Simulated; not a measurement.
## The self-interstitial Sr_i (8-fold void) in SrCl2 (Fm-3m) at charge 0

One charge state (0) of a self-interstitial in SrCl2 (Fm-3m), run in a cell of 54 host atoms with 1 Sr put in.

Program: an electronic-structure code. Level of theory: plane-wave PAW DFT, PBEsol; relaxation and single points of a defect supercell. Results are calculated unless marked as measured.

## Step 1: Set-up

The cell holds 55 atoms: 19 Sr and 36 Cl. Cell: a = 9.769 Å, b = 14.653 Å, c = 14.653 Å, α = 60.0°, β = 60.0°, γ = 60.0°. It derives from SrCl2 (space group Fm-3m). Nearest the centre at fractional (0.250, 0.833, 0.167): Sr55 at 0.00 Å, Cl11 at 2.99 Å, Cl24 at 2.99 Å, Cl20 at 2.99 Å, Cl48 at 2.99 Å, Cl21 at 2.99 Å, Cl47 at 2.99 Å, Cl3 at 2.99 Å.

Screening for the image-charge correction: ε∞ = 3.02, ε0 = 7.80, from a response run on this crystal (DFPT, PBEsol) at that run's own cell.

The cell's shortest repeat is 9.8 Å.

Spin is on, and the cell's moment is fixed at 2 μB.

## Step 2: Geometry, PBEsol

Each atom starts 0.05 Å or so off its site in a random direction: a symmetric start keeps its symmetry, and would miss off-centre moves and Jahn–Teller distortions. Forces are taken at one point at (¼, ¼, ¼). The moment is locked at 2 μB to get this spin state; other moments, where tried, are runs of their own.

The input, q0_M2.relax/input.yaml:

```yaml
crystal:
  lattice:
    - [0.0, 6.90765922, 6.90765922]
    - [10.36148883, 0.0, 10.36148883]
    - [10.36148883, 10.36148883, 0.0]
  atoms:
    - { symbol: Sr, position: [0.0, 0.0, 0.0] }
    - { symbol: Cl, position: [0.375, 0.25, 0.25] }
    - { symbol: Cl, position: [0.125, 0.08333333, 0.08333333] }
    - { symbol: Sr, position: [0.0, 0.0, 0.33333333] }
    - { symbol: Cl, position: [0.375, 0.25, 0.58333333] }
    - { symbol: Cl, position: [0.125, 0.08333333, 0.41666667] }
    - { symbol: Sr, position: [0.0, 0.0, 0.66666667] }
    - { symbol: Cl, position: [0.375, 0.25, 0.91666667] }
    - { symbol: Cl, position: [0.125, 0.08333333, 0.75] }
    - { symbol: Sr, position: [0.0, 0.33333333, 0.0] }
    - { symbol: Cl, position: [0.375, 0.58333333, 0.25] }
    - { symbol: Cl, position: [0.125, 0.41666667, 0.08333333] }
    - { symbol: Sr, position: [0.0, 0.33333333, 0.33333333] }
    - { symbol: Cl, position: [0.375, 0.58333333, 0.58333333] }
    - { symbol: Cl, position: [0.125, 0.41666667, 0.41666667] }
    - { symbol: Sr, position: [0.0, 0.33333333, 0.66666667] }
    - { symbol: Cl, position: [0.375, 0.58333333, 0.91666667] }
    - { symbol: Cl, position: [0.125, 0.41666667, 0.75] }
    - { symbol: Sr, position: [0.0, 0.66666667, 0.0] }
    - { symbol: Cl, position: [0.375, 0.91666667, 0.25] }
    - { symbol: Cl, position: [0.125, 0.75, 0.08333333] }
    - { symbol: Sr, position: [0.0, 0.66666667, 0.33333333] }
    - { symbol: Cl, position: [0.375, 0.91666667, 0.58333333] }
    - { symbol: Cl, position: [0.125, 0.75, 0.41666667] }
    - { symbol: Sr, position: [0.0, 0.66666667, 0.66666667] }
    - { symbol: Cl, position: [0.375, 0.91666667, 0.91666667] }
    - { symbol: Cl, position: [0.125, 0.75, 0.75] }
    - { symbol: Sr, position: [0.5, 0.0, 0.0] }
    - { symbol: Cl, position: [0.875, 0.25, 0.25] }
    - { symbol: Cl, position: [0.625, 0.08333333, 0.08333333] }
    - { symbol: Sr, position: [0.5, 0.0, 0.33333333] }
    - { symbol: Cl, position: [0.875, 0.25, 0.58333333] }
    - { symbol: Cl, position: [0.625, 0.08333333, 0.41666667] }
    - { symbol: Sr, position: [0.5, 0.0, 0.66666667] }
    - { symbol: Cl, position: [0.875, 0.25, 0.91666667] }
    - { symbol: Cl, position: [0.625, 0.08333333, 0.75] }
    - { symbol: Sr, position: [0.5, 0.33333333, 0.0] }
    - { symbol: Cl, position: [0.875, 0.58333333, 0.25] }
    - { symbol: Cl, position: [0.625, 0.41666667, 0.08333333] }
    - { symbol: Sr, position: [0.5, 0.33333333, 0.33333333] }
    - { symbol: Cl, position: [0.875, 0.58333333, 0.58333333] }
    - { symbol: Cl, position: [0.625, 0.41666667, 0.41666667] }
    - { symbol: Sr, position: [0.5, 0.33333333, 0.66666667] }
    - { symbol: Cl, position: [0.875, 0.58333333, 0.91666667] }
    - { symbol: Cl, position: [0.625, 0.41666667, 0.75] }
    - { symbol: Sr, position: [0.5, 0.66666667, 0.0] }
    - { symbol: Cl, position: [0.875, 0.91666667, 0.25] }
    - { symbol: Cl, position: [0.625, 0.75, 0.08333333] }
    - { symbol: Sr, position: [0.5, 0.66666667, 0.33333333] }
    - { symbol: Cl, position: [0.875, 0.91666667, 0.58333333] }
    - { symbol: Cl, position: [0.625, 0.75, 0.41666667] }
    - { symbol: Sr, position: [0.5, 0.66666667, 0.66666667] }
    - { symbol: Cl, position: [0.875, 0.91666667, 0.91666667] }
    - { symbol: Cl, position: [0.625, 0.75, 0.75] }
    - { symbol: Sr, position: [0.25, 0.833333, 0.166667] }
  host:
    repeats: [2, 3, 3]
    atoms:
      - { symbol: Sr, position: [0.0, 0.0, 0.0] }
      - { symbol: Cl, position: [0.75, 0.75, 0.75] }
      - { symbol: Cl, position: [0.25, 0.25, 0.25] }
basis:
  ecutwfc: 420
  xc_grid: 2
hamiltonian:
  xc: pbesol
kpoints:
  mp_grid: { grid: [1, 1, 1], shift: [0.25, 0.25, 0.25] }
magnetization:
  spin_polarized: true
  initial_magnetization: 2
  spin_locking: { lock_magnetization: hard }
scf:
  occupations: { method: fixed }
  max_iter: 60
output:
  forces: true
  charged_corrections:
    epsilon: 3.02
    static_epsilon: 7.8
    defect_position: [0.25, 0.833333, 0.166667]
relax:
  f_tol: 0.02
  max_steps: 80
  random_displacement: { amplitude: 0.05, seed: 1980 }
checkpoint:
  write: "../q0_M2.relax.run"
  compress: false
  write_wavefunctions: true
  write_every: 100000
```

Launch:

```bash
> dft run input.yaml --threads 4 --pin off --max-ram 14131MiB --backend cpu --events-out ev --progress --plain --runs-dir out
```

Numbers of over 12 decimals in the logs are rounded to 6 here.

The program printed:

```text
[... repeated set-up lines and file paths are left out, and long positions are rounded to six places ...]
Engine: dft, aarch64-unknown-linux-gnu
Pseudopotentials: kind: paw
Pseudopotential: Sr, paw, valence charge 10, recommended cutoff 420 eV (normal), Sr.paw
Pseudopotential: Cl, paw, valence charge 7, recommended cutoff 420 eV (normal), Cl.paw
Functional definition: PBEsol
  exchange = pbesol_x
  correlation = pbesol_c
Crystal: 55 atoms, lattice volume = 1483.219 Å³
Basis set: ecut = 420 eV, 29085 PW (Γ), exchange–correlation on 144×200×200 points (8 copies of the dense FFT grid, shifted against one another)
Bands: 277, of which v1, the nominal top of the filled ones, is band 221 counted from 1 (220 counted from 0)
Symmetry: 1 space group operations
k-points: 1
Non-local potential: Sr, projectors of the file, l = 0: 3, l = 1: 2, l = 2: 2
Non-local potential: Cl, projectors of the file, l = 0: 2, l = 1: 2, l = 2: 2
PAW form: soft (Blöchl's): semilocal exchange-correlation on the pseudo side does not see the compensation charge
PAW frozen core: Sr, regenerated for the run's functional, and the local potential with it (the file was generated under x = pbe(κ = 0.804, μ = 0.219515), c = pbe(β = 0.066725))
PAW frozen core: Cl, regenerated for the run's functional, and the local potential with it (the file was generated under x = pbe(κ = 0.804, μ = 0.219515), c = pbe(β = 0.066725))
PAW one-centre angular grid: Sr, 110 points (default); XC on 64 Gauss nodes
PAW one-centre angular grid: Cl, 110 points (default); XC on 64 Gauss nodes
Initial density: superposition of atomic densities (chi_scale 0.1, normalization cell, long waves kept (reshape's long-wave potential 0.40 eV rms))
Starting moments: Σ|m| = 2 μB on 55 of 55 sites
Initial wavefunctions: pseudopotential atomic-orbital guess
Functional: x = pbesol(κ = 0.804, μ = 0.123457), c = pbesol(β = 0.046)
SCF iter   1: F=—  HF=-104705.947880 eV  |F-HF|=—  |Δ(HF+E_count)|=         —  Δρ=2.60e-2 (↑2.60e-2 ↓2.40e-2)  dr2=1.01e2  dr2_m=2.06e-1  M=2.000 μB ∫|m|=2.038 μB  β_m=0.30  ethr=3.10e-3  ⟨swp⟩=9.0  Hψ=2714  notcnv=0  defer=102
preconditioner: auto → Resta (q_TF=auto, 2.230 Å⁻¹)  ε∞=4.0  [insulator: Δε(μ)=0.377 eV  Ē_g=9.545 eV  n_scr=280 (ndim 8)  ℏωp=16.4 eV  f_vac=0.011  ε∞_Penn≈4.0]
spin=Collinear: Resta preconditioning applied to the charge; magnetization (m = ρ↑ − ρ↓) channel mixes plain (no charge-response kernel on spin).
SCF iter   2: F=—  HF=-104686.137414 eV  |F-HF|=—  |Δ(HF+E_count)|=    1.98e1  Δρ=1.53e-2 (↑1.53e-2 ↓1.41e-2)  dr2=3.43e1  dr2_m=9.04e-2  M=2.000 μB ∫|m|=2.049 μB  β_m=0.50  ethr=3.10e-3  ⟨swp⟩=5.5  Hψ=1046  notcnv=0  defer=106
SCF iter   3: F=—  HF=-104674.685230 eV  |F-HF|=—  |Δ(HF+E_count)|=    1.15e1  Δρ=4.35e-3 (↑4.27e-3 ↓4.35e-3)  dr2=2.71e0  dr2_m=3.72e-3  M=2.000 μB ∫|m|=2.208 μB  β_m=0.69  ethr=3.10e-3  ⟨swp⟩=5.0  Hψ=1470  notcnv=0  defer=108
SCF iter   4: F=—  HF=-104673.962964 eV  |F-HF|=—  |Δ(HF+E_count)|=   7.22e-1  Δρ=1.72e-3 (↑1.72e-3 ↓1.65e-3)  dr2=2.66e-1  dr2_m=2.88e-3  M=2.000 μB ∫|m|=2.145 μB  β_m=0.77  ethr=6.13e-4  ⟨swp⟩=5.5  Hψ=1032  notcnv=0  defer=106
SCF iter   5: F=—  HF=-104674.011520 eV  |F-HF|=—  |Δ(HF+E_count)|=   4.86e-2  Δρ=5.66e-4 (↑4.84e-4 ↓5.66e-4)  dr2=3.97e-2  dr2_m=1.57e-4  M=2.000 μB ∫|m|=2.145 μB  β_m=0.89  ethr=6.01e-5  ⟨swp⟩=4.0  Hψ=905  notcnv=0  defer=108
SCF iter   6: F=—  HF=-104674.040214 eV  |F-HF|=—  |Δ(HF+E_count)|=   2.87e-2  Δρ=1.93e-4 (↑1.93e-4 ↓1.92e-4)  dr2=3.67e-3  dr2_m=6.06e-5  M=2.000 μB ∫|m|=2.154 μB  β_m=0.94  ethr=8.97e-6  ⟨swp⟩=5.5  Hψ=878  notcnv=0  defer=108
SCF iter   7: F=—  HF=-104674.050063 eV  |F-HF|=—  |Δ(HF+E_count)|=   9.85e-3  Δρ=5.38e-5 (↑5.38e-5 ↓4.87e-5)  dr2=3.74e-4  dr2_m=1.95e-6  M=2.000 μB ∫|m|=2.158 μB  β_m=0.97  ethr=8.30e-7  ⟨swp⟩=3.5  Hψ=917  notcnv=0  defer=108
SCF iter   8: F=—  HF=-104674.050957 eV  |F-HF|=—  |Δ(HF+E_count)|=   8.94e-4  Δρ=2.09e-5 (↑1.47e-5 ↓2.09e-5)  dr2=5.63e-5  dr2_m=5.33e-7  M=2.000 μB ∫|m|=2.158 μB  β_m=0.99  ethr=8.45e-8  ⟨swp⟩=2.5  Hψ=806  notcnv=0  defer=108
SCF iter   9: F=—  HF=-104674.051012 eV  |F-HF|=—  |Δ(HF+E_count)|=   5.53e-5  Δρ=6.75e-6 (↑4.86e-6 ↓6.75e-6)  dr2=3.32e-6  dr2_m=2.13e-7  M=2.000 μB ∫|m|=2.158 μB  β_m=0.99  ethr=2.26e-9  ⟨swp⟩=6.0  Hψ=1647  notcnv=0
SCF iter  10: F=-104674.051015 eV  HF=-104674.051015 eV  |F-HF|=7.33e-8  |Δ(HF+E_count)|=   3.13e-6  Δρ=1.34e-6 (↑1.19e-6 ↓1.34e-6)  dr2=1.12e-7  dr2_m=4.15e-9  M=2.000 μB ∫|m|=2.157 μB  ethr=7.52e-10  ⟨swp⟩=5.0  Hψ=1345  notcnv=0
SCF 1 converged in 10 iterations: F = -104674.051015 eV  dr2 = 1.12e-7
  greatest PAW one-centre occupation: 0.986 electrons in one spin orbital (limit 2), on the Sr atom at site 6 (counted from 0), in its partial waves of l = 0
relax step   1: F+E_penalty+E_count = -104674.05101531 eV  Δ(F+E_penalty+E_count) = +0.000e0 eV  max|allowed force component| = 1.012e0 eV/Å  Δτ_max = 0.0000 Å  (10 SCF iters, dr2 threshold 1.00e-5 eV, accepted)
[... the SCF cycles and remarks between the steps are left out from here to the last step ...]
relax step   2: F+E_penalty+E_count = -104674.60213797 eV  Δ(F+E_penalty+E_count) = -5.511e-1 eV  max|allowed force component| = 3.174e-1 eV/Å  Δτ_max = 0.1950 Å  (6 SCF iters, dr2 threshold 6.40e-5 eV, accepted)
relax step   3: F+E_penalty+E_count = -104674.67507891 eV  Δ(F+E_penalty+E_count) = -7.294e-2 eV  max|allowed force component| = 3.611e-2 eV/Å  Δτ_max = 0.0482 Å  (6 SCF iters, dr2 threshold 6.30e-6 eV, accepted)
SCF iter   1: F=—  HF=-104674.676746 eV  |F-HF|=—  |Δ(HF+E_count)|=         —  Δρ=1.67e-4 (↑1.67e-4 ↓1.60e-4)  dr2=3.54e-3  dr2_m=2.05e-5  M=2.000 μB ∫|m|=2.151 μB  β_m=0.30  ethr=5.83e-6  ⟨swp⟩=6.0  Hψ=1080  notcnv=0  defer=108
SCF iter   2: F=—  HF=-104674.676223 eV  |F-HF|=—  |Δ(HF+E_count)|=   5.23e-4  Δρ=1.04e-4 (↑1.04e-4 ↓1.02e-4)  dr2=1.21e-3  dr2_m=7.64e-6  M=2.000 μB ∫|m|=2.151 μB  β_m=0.51  ethr=8.01e-7  ⟨swp⟩=2.0  Hψ=743  notcnv=0  defer=108
SCF iter   3: F=—  HF=-104674.675868 eV  |F-HF|=—  |Δ(HF+E_count)|=   3.55e-4  Δρ=2.71e-5 (↑2.71e-5 ↓2.57e-5)  dr2=2.90e-5  dr2_m=3.41e-7  M=2.000 μB ∫|m|=2.151 μB  β_m=0.59  ethr=2.73e-7  ⟨swp⟩=3.0  Hψ=1066  notcnv=0  defer=108
SCF iter   4: F=—  HF=-104674.676174 eV  |F-HF|=—  |Δ(HF+E_count)|=   3.05e-4  Δρ=8.63e-6 (↑8.63e-6 ↓8.18e-6)  dr2=3.50e-6  dr2_m=4.92e-8  M=2.000 μB ∫|m|=2.151 μB  β_m=0.67  ethr=6.57e-9  ⟨swp⟩=2.5  Hψ=848  notcnv=0  defer=105
SCF iter   5: F=—  HF=-104674.676175 eV  |F-HF|=—  |Δ(HF+E_count)|=   8.57e-7  Δρ=1.81e-6 (↑1.81e-6 ↓1.81e-6)  dr2=2.28e-7  dr2_m=3.61e-9  M=2.000 μB ∫|m|=2.151 μB  β_m=0.76  ethr=7.91e-10  ⟨swp⟩=2.5  Hψ=811  notcnv=0  defer=105
SCF iter   6: F=-104674.676175 eV  HF=-104674.676175 eV  |F-HF|=4.36e-8  |Δ(HF+E_count)|=   2.34e-7  Δρ=6.36e-7 (↑6.36e-7 ↓5.76e-7)  dr2=3.63e-8  dr2_m=3.50e-10  M=2.000 μB ∫|m|=2.151 μB  ethr=2.26e-11  ⟨swp⟩=5.0  Hψ=1652  notcnv=0
SCF 4 converged in 6 iterations: F = -104674.676175 eV  dr2 = 3.63e-8
relax step   4: F+E_penalty+E_count = -104674.67617480 eV  Δ(F+E_penalty+E_count) = -1.096e-3 eV  max|allowed force component| = 1.354e-2 eV/Å  Δτ_max = 0.0102 Å  (6 SCF iters, accepted)
NSCF: frozen V_eff on 1 k-points
the band table was solved once a step of the walk had ended and its energy, with any forces and stress, was formed, with the checks that follow a solve (2844 applications of the Hamiltonian). They found nothing against the state; [...]
SCF converged after 6 iterations
Stability checked in part: among states of this total moment the steps that led to this state did not find it unstable. No probe was made; neither looks for a lower state of another moment (fixed_total_moment; see scf.lower_state_search)
Magnetization: 2.0000 μB (222.0000 up, 220.0000 down)
Absolute magnetization: 2.1474 μB (∫|ρ↑−ρ↓|, with the PAW one-centre terms)
Spin contamination: 0.0033 ħ² per cell (⟨S²⟩ above its minimum at these occupations)
Per-site moments (μB) at R_I (Å): [(0.055395, 1.210930), (0.0004074, 1.228591), (0.0077607, 1.214389), [... 52 left out ...]
Free energy (F): -104674.676175 eV
Harris-Foulkes:  -104674.676175 eV  (|F-HF|=4.36e-8)
Internal energy: -104674.676175 eV  (E = F + TS)
E sigma→0 (E₀):  -104674.676175 eV
Fermi energy:    8.420681 (↑ 8.420681, ↓ 3.430935) eV
--- Per-component energies (eV) ---
  E_band       = -2547.523857
  E_kinetic    = 10483.942115
  E_local      = -21581.064653  (includes V_loc(G=0)·N_el)
  E_nonlocal   = 4901.093116
  E_hartree    = 5908.003480
  E_xc         = -7101.289973
  E_vxc        = -7471.492530  (∫ρ·V_xc dr)
  E_paw        = -73352.125424  (= ΣΔE_a)
  E_vpaw       = -696.007267  (= ΣTr[D̂ρ^β])
  E_aug_tail   = 0.003362  (compensation charges beyond the density's cutoff)
  E_ewald      = -23938.614354
  E_core_change = 5.376157  (= ΣΔE_core)
  E_smearing   = -0.000000  (= −TS)
  E_closure    = -0.000000  (closes the sum)
  Σ components = -104674.676175   (vs F -104674.676175, Δ=0.00e0)
--- Forces (eV/Å), atoms counted from 1 ---
  atom   1  Sr    -0.00003115    -0.00035623     0.00084430
  atom   2  Cl    -0.00092483    -0.00018064     0.00057427
  atom   3  Cl    -0.00014734    -0.00069173     0.00016120
  [... 7 atoms left out ...]
  atom  11  Cl    -0.00147796    -0.00124961     0.00035013
  [... 8 atoms left out ...]
  atom  20  Cl    -0.00015695    -0.00047933    -0.00058404
  atom  21  Cl     0.00156900     0.00167527     0.00171545
  [... 2 atoms left out ...]
  atom  24  Cl     0.00112373     0.00050242    -0.00018462
  [... 1 atom left out ...]
  atom  26  Cl    -0.00013528     0.00003334    -0.00057599
  [... 20 atoms left out ...]
  atom  47  Cl    -0.00064062     0.00008620     0.00137623
  atom  48  Cl    -0.00013124    -0.00097693     0.00002801
  atom  49  Sr    -0.00021160     0.00134432    -0.00078300
  [... 5 atoms left out ...]
  atom  55  Sr     0.00002667     0.00035190    -0.00190700
  max |Σ_I F_I| component: 4.69e-5 eV/Å
--- Band table (eV) ---
  k-point 0 ↑: bands = ["-29.1190", "-29.1189", "-29.0856", "-29.0850", [... 269 left out ...] "10.9325", "11.0043", "11.0064", "11.0247"]
  k-point 0 ↓: bands = ["-29.1116", "-29.1114", "-29.0813", "-29.0807", [... 269 left out ...] "10.9694", "11.0390", "11.0399", "11.0613"]
--- Relaxed structure (4 steps of the walk, 4 accepted, 0 SCFs on fresh bases) ---
  F+E_penalty+E_count = -104674.67617480 eV   max|allowed force component| = 1.354e-2 eV/Å
  atoms:
    - { symbol: Sr, position: [-0.009467, 0.007009, -0.007117] }
    - { symbol: Cl, position: [0.375773, 0.249868, 0.249610] }
    - { symbol: Cl, position: [0.127035, 0.079047, 0.084839] }
    [... 7 atoms left out ...]
    - { symbol: Cl, position: [0.373652, 0.586896, 0.248508] }
    [... 8 atoms left out ...]
    - { symbol: Cl, position: [0.373089, 0.915077, 0.248786] }
    - { symbol: Cl, position: [0.127571, 0.750840, 0.084518] }
    [... 2 atoms left out ...]
    - { symbol: Cl, position: [0.127058, 0.751143, 0.412710] }
    [... 1 atom left out ...]
    - { symbol: Cl, position: [0.373644, 0.914805, 0.920552] }
    [... 20 atoms left out ...]
    - { symbol: Cl, position: [0.881251, 0.915190, 0.248911] }
    - { symbol: Cl, position: [0.619415, 0.750739, 0.084423] }
    - { symbol: Sr, position: [0.510093, 0.658952, 0.340442] }
    [... 5 atoms left out ...]
    - { symbol: Sr, position: [0.250356, 0.832986, 0.166624] }
```

The job ended after 2.2 min (4 threads of Arm Neoverse V2, shared host; peak memory 4.2 GiB; 8.6 min of CPU time).

Step by step:

```
step  energy less that of the first step (eV)  largest force component (eV/Å)
   1                                   0.0000                          1.0119
   2                                  -0.5511                          0.3174
   3                                  -0.6241                          0.0361
   4                                  -0.6252                          0.0135
```

The atoms that moved most (Å, from the sites as typed, ahead of the random displacement, the mean shift of all atoms taken out):

```
atom      dx      dy      dz  length
Sr46  -0.163   0.002   0.002   0.163
 Sr4   0.162  -0.001  -0.002   0.162
 Sr1   0.003  -0.141   0.009   0.142
Sr49  -0.002   0.141  -0.009   0.141
Sr28  -0.002  -0.009   0.141   0.141
Sr22   0.002   0.009  -0.141   0.141
Cl48   0.023  -0.029  -0.030   0.048
Cl47  -0.023   0.030   0.029   0.047
```

The largest force component ends at 0.0135 eV/Å, within the tolerance of 0.02 eV/Å. The energy fell by 0.63 eV, counted from the randomly displaced start.

Neighbours of Sr55 at the end:

```
atom  distance (Å)
Cl48         2.944
 Cl3         2.944
Cl47         2.944
Cl26         2.944
Cl20         2.944
Cl24         2.944
Cl11         2.944
Cl21         2.945
```

(Part 1 of 2 ends here.)

[Logs are printed without paths, hosts, clocks, repeated set-up lines and the standing remarks that a program may print on its own settings, such as how far it seeks lower states.]

[Hosts, paths, dates, database ids (printed as entryN), source tags and the programs' standing remarks are cut or masked in the printed files.]

[A defect's name tells the site on which it was built; relaxed atoms can leave that site.]

[For some hosts the program warned that the k-mesh of the response run may be too coarse for force constants and the static dielectric constant; such warnings are not shown here.]
